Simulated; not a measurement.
# Phonons of TiS2 (P-3m1) against volume

Wanted: Grüneisen parameters and pressure coefficients of the modes of TiS2 (P-3m1).

Program: an electronic-structure code. Level of theory: DFT PBEsol+D3(BJ), scalar-relativistic, plane waves, PAW; PAW set soft_1. Results are calculated unless marked as measured.

Most raw output is cut from this account.

The database entry behind the starting cell is an old determination (1949), so it need not match the best structure at ambient conditions.

### Step 1. Starting point

Symmetry: P-3m1, No. 164, trigonal system. The conventional cell has a = 3.412 Å, b = 3.412 Å, c = 5.695 Å, α = 90.00°, β = 90.00°, γ = 120.00°. S has 3 Ti at 2.43 Å nearest. Ti has 6 S at 2.43 Å nearest. Farther neighbours and most contacts between anions are not listed.

### Step 2. Bringing the structure to rest

Harmonic phonons are second derivatives at a point where the forces vanish, and they are wanted at zero stress, so atoms and cell are relaxed first.

input.yaml

```yaml
crystal:
  lattice:
    - [3.412, 0.0, 0.0]
    - [-1.706, 2.9548786777, 0.0]
    - [0.0, 0.0, 5.695]
  atoms:
    - { symbol: S, position: [0.33333333, 0.66666667, 0.25] }
    - { symbol: S, position: [0.66666667, 0.33333333, 0.75] }
    - { symbol: Ti, position: [0.0, 0.0, 0.0] }
kpoints:
  mp_grid: { grid: [15, 15, 8] }
hamiltonian:
  xc: pbesol
  dispersion: d3bj
  pseudopotentials: { kind: paw, paw: { folder: soft_1 }, xc_functional: pbe }
scf:
  occupations: { method: gaussian, width: 0.1 }
output:
  forces: true
  stress: true
  eigenvalues: true
relax:
  adjacent_minimum: "off"
  f_tol: 0.005
  max_steps: 80
  cell: { stress_tol: 0.05 }
```

The run is started by

```bash
dft run input.yaml --threads 4 --pin off --max-ram 10240MiB --backend cpu --events-out ev --progress --plain --runs-dir out
```

Elapsed: 16 s, on 4 threads of Arm Neoverse V1, shared host; peak memory 0.5 GiB.

Step by step:

| step | energy less that of the first step (eV) | largest force component (eV/Å) | pressure (GPa) | volume (Å³) |
| --- | --- | --- | --- | --- |
| 1 | 0.0000 | 0.2742 | -6.42 | 57.42 |
| 2 | -0.1214 | 0.2799 | -0.97 | 50.25 |
| 3 | -0.1316 | 0.0464 | 0.43 | 50.18 |
| 4 | -0.1318 | 0.0071 | -0.05 | 50.32 |
| 5 | -0.1318 | 0.0011 | -0.01 | 50.34 |
| 6* | -0.1302 | 0.0016 | 0.00 | 50.34 |

Relaxation steps marked * repeat the geometry before them on a plane-wave basis chosen anew for their cell, so energy and pressure can jump there.

Forces are held to the 12 operations that the run works with; a distortion that breaks them can't arise in this run.

| conventional cell, symmetrised | before | after | change |
| --- | --- | --- | --- |
| a (Å) | 3.412 | 3.298 | -3.4 % |
| b (Å) | 3.412 | 3.298 | -3.4 % |
| c (Å) | 5.695 | 5.345 | -6.1 % |
| volume (Å³/atom) | 19.14 | 16.78 | -12.3 % |

The atoms that moved most (Å, as changes of fractional coordinates times the final cell):

| atom | dx | dy | dz | length |
| --- | --- | --- | --- | --- |
| S2 | 0.000 | 0.000 | -0.099 | 0.099 |
| S1 | 0.000 | 0.000 | 0.099 | 0.099 |

The relaxed structure:

```
S Ti
1.0
     3.29766    0.00000    0.00000
    -1.64883    2.85586    0.00000
     0.00000    0.00000    5.34494
S Ti
2 1
Direct
  0.33333 0.66667 0.26853
  0.66667 0.33333 0.73147
  0.00000 0.00000 0.00000
```

This step gave:

| Quantity | Value |
| --- | --- |
| pressure | -0.002661 GPa |
| volume per atom | 16.78 Å³ |
| gap on the k-mesh | 0 eV |

In this step the volume went from 19.14 to 16.78 Å³/atom.

### Step 3. Relaxation

The relaxation is repeated from its end on the same settings, as a check that it has come to rest.

input.yaml, the sections that differ from step 2:

```yaml
crystal:
  lattice:
    - [3.2976587802, 0.0, 0.0]
    - [-1.6488293901, 2.8558562767, 0.0]
    - [0.0, 0.0, 5.3449399713]
  atoms:
    - { symbol: S, position: [0.3333333333, 0.6666666667, 0.2685321793] }
    - { symbol: S, position: [0.6666666667, 0.3333333333, 0.7314678207] }
    - { symbol: Ti, position: [0.0, 0.0, 0.0] }
# kpoints, hamiltonian, scf, output, relax: as in step 2
```

Elapsed: 5.6 s, on 4 threads; peak memory 0.45 GiB; 21 s of CPU time.

Little changed from the start: no atom moved by 0.005 Å and no cell edge by 0.1 %.

Numbers from this step:

| Item | Value |
| --- | --- |
| pressure | -0.002666 GPa |

In this step the volume went from 16.78 to 16.78 Å³/atom.

### Step 4. Tight relaxation

Phonons need small forces and stress, so the relaxation is finished with tight tolerances on 15×15×8 k points.

Changes to input.yaml since step 3:

```diff
@@ -16,3 +16,3 @@
 scf:
-  occupations: { method: gaussian, width: 0.1 }
+  occupations: { method: methfessel_paxton, width: 0.2 }
 output:
@@ -23,4 +23,4 @@
   adjacent_minimum: "off"
-  f_tol: 0.005
-  max_steps: 80
-  cell: { stress_tol: 0.05 }
+  f_tol: 0.001
+  max_steps: 60
+  cell: { stress_tol: 0.01 }
```

Elapsed: 9.6 s, on 4 threads; peak memory 0.45 GiB; 36 s of CPU time.

Little changed from the start: no atom moved by 0.005 Å and no cell edge by 0.1 %.

Numbers from this step:

- pressure: -5.80e-4 GPa
- volume per atom: 16.77 Å³

The largest force component left is 0.070 meV/Å and the pressure is -0.001 GPa, within the tolerances set. The cell now holds 16.77 Å³/atom.

### Step 5. Zone-centre response at rest

The force constants come from the linear response of the density to a displacement.

The modes at rest are the reference of the series.

input.yaml, the sections that differ from step 4:

```yaml
crystal:
  lattice:
    - [3.2977513784, 0.0, 0.0]
    - [-1.6488756892, 2.8559364691, 0.0]
    - [0.0, 0.0, 5.3428729021]
  atoms:
    - { symbol: S, position: [0.3333333333, 0.6666666667, 0.2686149881] }
    - { symbol: S, position: [0.6666666667, 0.3333333333, 0.7313850119] }
    - { symbol: Ti, position: [0.0, 0.0, 0.0] }
output:
  eigenvalues: true
phonons:
  method: dfpt
# kpoints, hamiltonian, scf: as in step 4
# relax: removed
```

Elapsed: 42 s, on 4 threads; peak memory 1.4 GiB.

This step gave:

```
sum-rule residual before enforcement                    : 6.20e-5 eV/Å²
point group                                             : -3m
highest optical mode at the zone centre (no LO-TO term) : 403 cm⁻¹
lowest optical zone-centre mode                         : 205.3 cm⁻¹
```

Patterns of degenerate modes are one choice out of their space. Modes at Γ, with each element's share of the kinetic energy:

| mode | frequency (cm⁻¹) | symmetry | S % | Ti % |
| --- | --- | --- | --- | --- |
| 1 | 0.0 | acoustic | 57 | 43 |
| 2 | 0.0 | acoustic | 57 | 43 |
| 3 | 0.0 | acoustic | 57 | 43 |
| 4 | 205.3 | Eu | 43 | 57 |
| 5 | 205.3 | Eu | 43 | 57 |
| 6 | 249.9 | Eg | 100 | 0 |
| 7 | 249.9 | Eg | 100 | 0 |
| 8 | 353.0 | A1g | 100 | 0 |
| 9 | 403.0 | A2u | 43 | 57 |

Displacements in mode 5 (205.3 cm⁻¹), the largest set to 1:
```
S1  -0.75 -0.21  0.00
S2  -0.75 -0.21  0.00
Ti3  1.00  0.28  0.00
```

Displacements in mode 9 (403.0 cm⁻¹), the largest set to 1:
```
S1   0.00  0.00 -0.75
S2   0.00  0.00 -0.75
Ti3  0.00  0.00  1.00
```

Before it was imposed, the acoustic sum rule was missed by 6.2e-5 eV/Å². Small misses are needed for a sound result but don't prove that mesh and cutoff are converged. The lowest optical mode is real, 205 cm⁻¹.

### Step 6. A member of the series: 1.06 times the volume at rest

The cell is set to 1.06 times the volume at rest, and shape and atoms relax at that volume.

input.yaml, the sections that differ from step 5:

```yaml
crystal:
  lattice:
    - [3.3489086011, 0.0, 0.0]
    - [-1.6744543005, 2.9002399236, 0.0]
    - [0.0, 0.0, 5.4917396444]
  atoms:
    - { symbol: S, position: [0.3333333333, 0.6666666667, 0.2619318992] }
    - { symbol: S, position: [0.6666666667, 0.3333333333, 0.7380681008] }
    - { symbol: Ti, position: [0.0, 0.0, 0.0] }
output:
  forces: true
  stress: true
  eigenvalues: true
relax:
  adjacent_minimum: "off"
  f_tol: 0.001
  max_steps: 60
  cell: { stress_tol: 0.01, fix: [volume] }
# kpoints, hamiltonian, scf: as in step 5
# phonons: removed
```

Elapsed: 12 s, on 4 threads; peak memory 0.46 GiB.

Relaxation path:

| step | energy less that of the first step (eV) | largest force component (eV/Å) | pressure (GPa) | volume (Å³) |
| --- | --- | --- | --- | --- |
| 1 | 0.0000 | 0.2161 | -3.89 | 53.34 |
| 2 | -0.0040 | 0.0306 | -2.47 | 53.34 |
| 3 | -0.0041 | 0.0016 | -2.59 | 53.34 |
| 4 | -0.0041 | 0.0000 | -2.59 | 53.34 |
| 5* | -0.0041 | 0.0000 | -2.59 | 53.34 |

Relaxation steps marked * repeat the geometry before them on a plane-wave basis chosen anew for their cell, so energy and pressure can jump there.

The run keeps the 12 symmetry operations that it works with, so distortions that break them were not tested.

| conventional cell, symmetrised | before | after | change |
| --- | --- | --- | --- |
| a (Å) | 3.349 | 3.340 | -0.3 % |
| b (Å) | 3.349 | 3.340 | -0.3 % |
| c (Å) | 5.492 | 5.521 | +0.5 % |
| volume (Å³/atom) | 17.78 | 17.78 | +0.0 % |

The atoms that moved most (Å, as changes of fractional coordinates times the final cell):

| atom | dx | dy | dz | length |
| --- | --- | --- | --- | --- |
| S1 | 0.000 | 0.000 | -0.019 | 0.019 |
| S2 | 0.000 | 0.000 | 0.019 | 0.019 |

The relaxed structure:

```cif
data_structure
_symmetry_space_group_name_H-M 'P 1'
_symmetry_Int_Tables_number 1
_cell_length_a 3.3399
_cell_length_b 3.3399
_cell_length_c 5.5213
_cell_angle_alpha 90.000
_cell_angle_beta 90.000
_cell_angle_gamma 120.000
_cell_volume 53.34
loop_
_atom_site_label
_atom_site_type_symbol
_atom_site_fract_x
_atom_site_fract_y
_atom_site_fract_z
_atom_site_occupancy
S1 S 0.33333 0.66667 0.25843 1
S2 S 0.66667 0.33333 0.74157 1
Ti3 Ti 0.00000 0.00000 0.00000 1
```

Numbers from this step:

```
pressure        : -2.589 GPa
volume per atom : 17.78 Å³
```

The largest force component left is 0.0045 meV/Å, at a pressure of -2.59 GPa.

### Step 7. Modes of this member: 1.06 times the volume at rest

The zone-centre modes follow for 1.06 times the volume at rest.

input.yaml, the sections that differ from step 6:

```yaml
crystal:
  lattice:
    - [3.3399335832, 0.0, 0.0]
    - [-1.6699667916, 2.89246733, 0.0]
    - [0.0, 0.0, 5.5212939359]
  atoms:
    - { symbol: S, position: [0.3333333333, 0.6666666667, 0.258433562] }
    - { symbol: S, position: [0.6666666667, 0.3333333333, 0.741566438] }
    - { symbol: Ti, position: [0.0, 0.0, 0.0] }
output:
  eigenvalues: true
phonons:
  method: dfpt
# kpoints, hamiltonian, scf: as in step 6
# relax: removed
```

Run time: 45 s. Hardware: 4 threads; peak memory 1.4 GiB.

This step gave:

```yaml
sum_rule_residual_before_enforcement: 1.93e-5 eV/Å²
highest_optical_mode_at_the_zone_centre_no_lo_to_term: 382.9 cm⁻¹
lowest_optical_zone_centre_mode: 184.4 cm⁻¹
```

Patterns of degenerate modes are one choice out of their space. The modes at Γ (shares of kinetic energy by element, %):

| mode | frequency (cm⁻¹) | symmetry | S % | Ti % |
| --- | --- | --- | --- | --- |
| 1 | 0.0 | acoustic | 57 | 43 |
| 2 | 0.0 | acoustic | 57 | 43 |
| 3 | 0.0 | acoustic | 57 | 43 |
| 4 | 184.4 | Eu | 43 | 57 |
| 5 | 184.4 | Eu | 43 | 57 |
| 6 | 243.9 | Eg | 100 | 0 |
| 7 | 243.9 | Eg | 100 | 0 |
| 8 | 338.0 | A1g | 100 | 0 |
| 9 | 382.9 | A2u | 43 | 57 |

The lowest optical mode is real, 184 cm⁻¹, and the highest lies at 382.9 cm⁻¹.

For the highest optical mode at the zone centre (no LO-TO term), step 5 gave 403 cm⁻¹; this run, with volume ratio 1.06, gives 383 cm⁻¹ (-5 %).

### Step 8. Relaxation of a member: 0.9 times the volume at rest

The cell is set to 0.9 times the volume at rest, and shape and atoms relax at that volume.

input.yaml, the sections that differ from step 7:

```yaml
crystal:
  lattice:
    - [3.1954803388, 0.0, 0.0]
    - [-1.5977401694, 2.7673671507, 0.0]
    - [0.0, 0.0, 5.121307749]
  atoms:
    - { symbol: S, position: [0.3333333333, 0.6666666667, 0.2809689619] }
    - { symbol: S, position: [0.6666666667, 0.3333333333, 0.7190310381] }
    - { symbol: Ti, position: [0.0, 0.0, 0.0] }
output:
  forces: true
  stress: true
  eigenvalues: true
relax:
  adjacent_minimum: "off"
  f_tol: 0.001
  max_steps: 60
  cell: { stress_tol: 0.01, fix: [volume] }
# kpoints, hamiltonian, scf: as in step 7
# phonons: removed
```

It took 11 s on 4 threads; peak memory 0.44 GiB; 41 s of CPU time.

Relaxation path:

| step | energy less that of the first step (eV) | largest force component (eV/Å) | pressure (GPa) | volume (Å³) |
| --- | --- | --- | --- | --- |
| 1 | 0.0000 | 0.2675 | 9.52 | 45.29 |
| 2 | -0.0040 | 0.0024 | 8.23 | 45.29 |
| 3 | -0.0040 | 0.0001 | 8.24 | 45.29 |
| 4 | -0.0040 | 0.0000 | 8.24 | 45.29 |
| 5* | -0.0040 | 0.0000 | 8.24 | 45.29 |

Relaxation steps marked * repeat the geometry before them on a plane-wave basis chosen anew for their cell, so energy and pressure can jump there.

Forces are held to the 12 operations that the run works with; a distortion that breaks them can't arise in this run.

| conventional cell, symmetrised | before | after | change |
| --- | --- | --- | --- |
| a (Å) | 3.195 | 3.196 | +0.0 % |
| b (Å) | 3.195 | 3.196 | +0.0 % |
| c (Å) | 5.121 | 5.120 | -0.0 % |
| volume (Å³/atom) | 15.10 | 15.10 | +0.0 % |

The atoms that moved most (Å, as changes of fractional coordinates times the final cell):

| atom | dx | dy | dz | length |
| --- | --- | --- | --- | --- |
| S2 | 0.000 | 0.000 | -0.015 | 0.015 |
| S1 | 0.000 | 0.000 | 0.015 | 0.015 |

Final coordinates:

```xyz
3
Lattice="3.1958 0.0000 0.0000 -1.5979 2.7676 0.0000 0.0000 0.0000 5.1203" Properties=species:S:1:pos:R:3 pbc="T T T"
S     0.0000    1.8451    1.4536
S     1.5979    0.9225    3.6667
Ti    0.0000    0.0000    0.0000
```

This step gave:

* pressure: 8.237 GPa
* volume per atom: 15.10 Å³

The largest force component left is 0.0075 meV/Å, at a pressure of 8.24 GPa.

### Step 9. Modes of this member: 0.9 times the volume at rest

The zone-centre modes follow for 0.9 times the volume at rest.

input.yaml, the sections that differ from step 8:

```yaml
crystal:
  lattice:
    - [3.1957844496, 0.0, 0.0]
    - [-1.5978922248, 2.7676305184, 0.0]
    - [0.0, 0.0, 5.1203331083]
  atoms:
    - { symbol: S, position: [0.3333333333, 0.6666666667, 0.2838860533] }
    - { symbol: S, position: [0.6666666667, 0.3333333333, 0.7161139467] }
    - { symbol: Ti, position: [0.0, 0.0, 0.0] }
output:
  eigenvalues: true
phonons:
  method: dfpt
# kpoints, hamiltonian, scf: as in step 8
# relax: removed
```

Run time: 39 s. Hardware: 4 threads; peak memory 1.3 GiB.

Numbers from this step:

* sum-rule residual before enforcement: 1.63e-5 eV/Å²
* highest optical mode at the zone centre (no LO-TO term): 450.1 cm⁻¹
* lowest optical zone-centre mode: 248.5 cm⁻¹

Patterns of degenerate modes are one choice out of their space. The modes at Γ (shares of kinetic energy by element, %):

| mode | frequency (cm⁻¹) | symmetry | S % | Ti % |
| --- | --- | --- | --- | --- |
| 1 | 0.0 | acoustic | 57 | 43 |
| 2 | 0.0 | acoustic | 57 | 43 |
| 3 | 0.0 | acoustic | 57 | 43 |
| 4 | 248.5 | Eu | 43 | 57 |
| 5 | 248.5 | Eu | 43 | 57 |
| 6 | 263.0 | Eg | 100 | 0 |
| 7 | 263.0 | Eg | 100 | 0 |
| 8 | 389.2 | A1g | 100 | 0 |
| 9 | 450.1 | A2u | 43 | 57 |

Displacements in mode 4 (248.5 cm⁻¹), the largest set to 1:
```
S1   0.00 -0.75  0.00
S2   0.00 -0.75  0.00
Ti3  0.00  1.00  0.00
```

Displacements in mode 9 (450.1 cm⁻¹), the largest set to 1:
```
S1   0.00  0.00 -0.75
S2   0.00  0.00 -0.75
Ti3  0.00  0.00  1.00
```

The lowest optical mode is real, 249 cm⁻¹, and the highest lies at 450.1 cm⁻¹.

Between step 5 and this run (volume ratio 0.9) the value for the highest optical mode at the zone centre (no LO-TO term) moves from 403 cm⁻¹ to 450 cm⁻¹ (+12 %).

### Step 10. All members side by side

The members are set side by side, also those not shown above.

Each row is one cell with its response, relaxed at fixed volume as far as symmetry leaves anything free; energies are extrapolated to zero smearing, and E0 is that at rest; shape and atoms are relaxed in each cell where symmetry leaves them free; all runs use 15×15×8 k points and Methfessel-Paxton smearing of 0.2 eV. State of the crystal along the series:

| volume ratio | V (Å³/atom) | pressure (GPa) | E - E0 (meV/atom) | first cell vector (Å) | third cell vector (Å) |
| --- | --- | --- | --- | --- | --- |
| 0.9 | 15.1 | 8.237 | 38.51 | 3.196 | 5.12 |
| 0.92 | 15.43 | 6.134 | 23.47 | 3.219 | 5.159 |
| 0.94 | 15.77 | 4.275 | 12.58 | 3.241 | 5.2 |
| 0.96 | 16.1 | 2.643 | 5.338 | 3.261 | 5.244 |
| 0.98 | 16.44 | 1.22 | 1.286 | 3.28 | 5.292 |
| 0.99 | 16.61 | 0.581 | 0.3225 | 3.289 | 5.317 |
| 1 | 16.77 | -5.80e-4 | 0 | 3.298 | 5.343 |
| 1.02 | 17.11 | -1.038 | 1.079 | 3.314 | 5.398 |
| 1.04 | 17.44 | -1.9 | 4.155 | 3.328 | 5.457 |
| 1.06 | 17.78 | -2.59 | 8.878 | 3.34 | 5.521 |

Each mode is tracked from rest by its pattern, and modes that stay within 0.3 cm⁻¹ of each other stand once; shape and atoms are relaxed in each cell where symmetry leaves them free; all runs use 15×15×8 k points and Methfessel-Paxton smearing of 0.2 eV. Optical modes along the series:

| V (Å³/atom) | mode 4 Eu (cm⁻¹) | mode 6 Eg (cm⁻¹) | mode 8 A1g (cm⁻¹) | mode 9 A2u (cm⁻¹) |
| --- | --- | --- | --- | --- |
| 15.1 | 248.5 | 263 | 389.2 | 450.1 |
| 15.43 | 238.8 | 260.2 | 381.1 | 439.6 |
| 15.77 | 229.8 | 257.5 | 373.3 | 429.5 |
| 16.1 | 221.2 | 254.8 | 366 | 420 |
| 16.44 | 213 | 252.3 | 359.2 | 411.2 |
| 16.61 | 209.1 | 251.1 | 356 | 407 |
| 16.77 | 205.3 | 249.9 | 353 | 403 |
| 17.11 | 197.9 | 247.7 | 347.5 | 395.6 |
| 17.44 | 191 | 245.7 | 342.5 | 389 |
| 17.78 | 184.4 | 243.9 | 338 | 382.9 |

From cubic fits (parabolas where under five rows exist) of ln ω and P against ln V through the rows within about 4 % of rest: γ = −d ln ω / d ln V and dω/dP = γ ω / B. Slopes at rest:

| mode | fitted frequency at rest (cm⁻¹) | Grüneisen parameter γ | dω/dP (cm⁻¹/GPa) |
| --- | --- | --- | --- |
| mode 4 Eu | 205.3 | 1.84 | 6.7 |
| mode 6 Eg | 249.9 | 0.46 | 2.03 |
| mode 8 A1g | 353 | 0.83 | 5.21 |
| mode 9 A2u | 403 | 0.97 | 6.91 |

### Step 11. Results

```
members                                                          : 10
highest optical mode at the zone centre (no LO-TO term), at rest : 403 cm⁻¹
bulk modulus at rest                                             : 56.3 GPa
mode 4 Eu, γ                                                     : 1.84
mode 6 Eg, γ                                                     : 0.46
mode 8 A1g, γ                                                    : 0.83
mode 9 A2u, γ                                                    : 0.97
```

In words: The series spans -2.6 to 8.2 GPa, and the slope at rest gives a bulk modulus of 56 GPa. Among the modes in the table of slopes γ runs from 0.46 (mode 6 Eg) to 1.84 (mode 4 Eu). One k mesh and one cutoff serve the ground states and modes of all volumes. These are harmonic frequencies at zero temperature: anharmonic shifts, linewidths and thermal expansion are left out. With no gap, or one that is small against the smearing, the frequencies hang on the k mesh and the smearing, most of all near Kohn anomalies. A semilocal functional can close a gap that the real compound would have, so the metallic treatment may be an artefact of the level. In the phonons the program holds the C6 weights of the dispersion term fixed, leaving out their change with coordination. The PAW files were made for PBE; the program adapts parts of them to the functional of the run, but their partial waves stay those of PBE, an approximation that was not tested in this session. Only the zone centre was solved, so an instability at another wavevector cannot show here.

[Logs are printed without paths, hosts, clocks, repeated set-up lines and the standing remarks that a program may print on its own settings, such as how far it seeks lower states.]

[Hosts, paths, dates, database ids (printed as entryN), source tags and the programs' standing remarks are cut or masked in the printed files.]
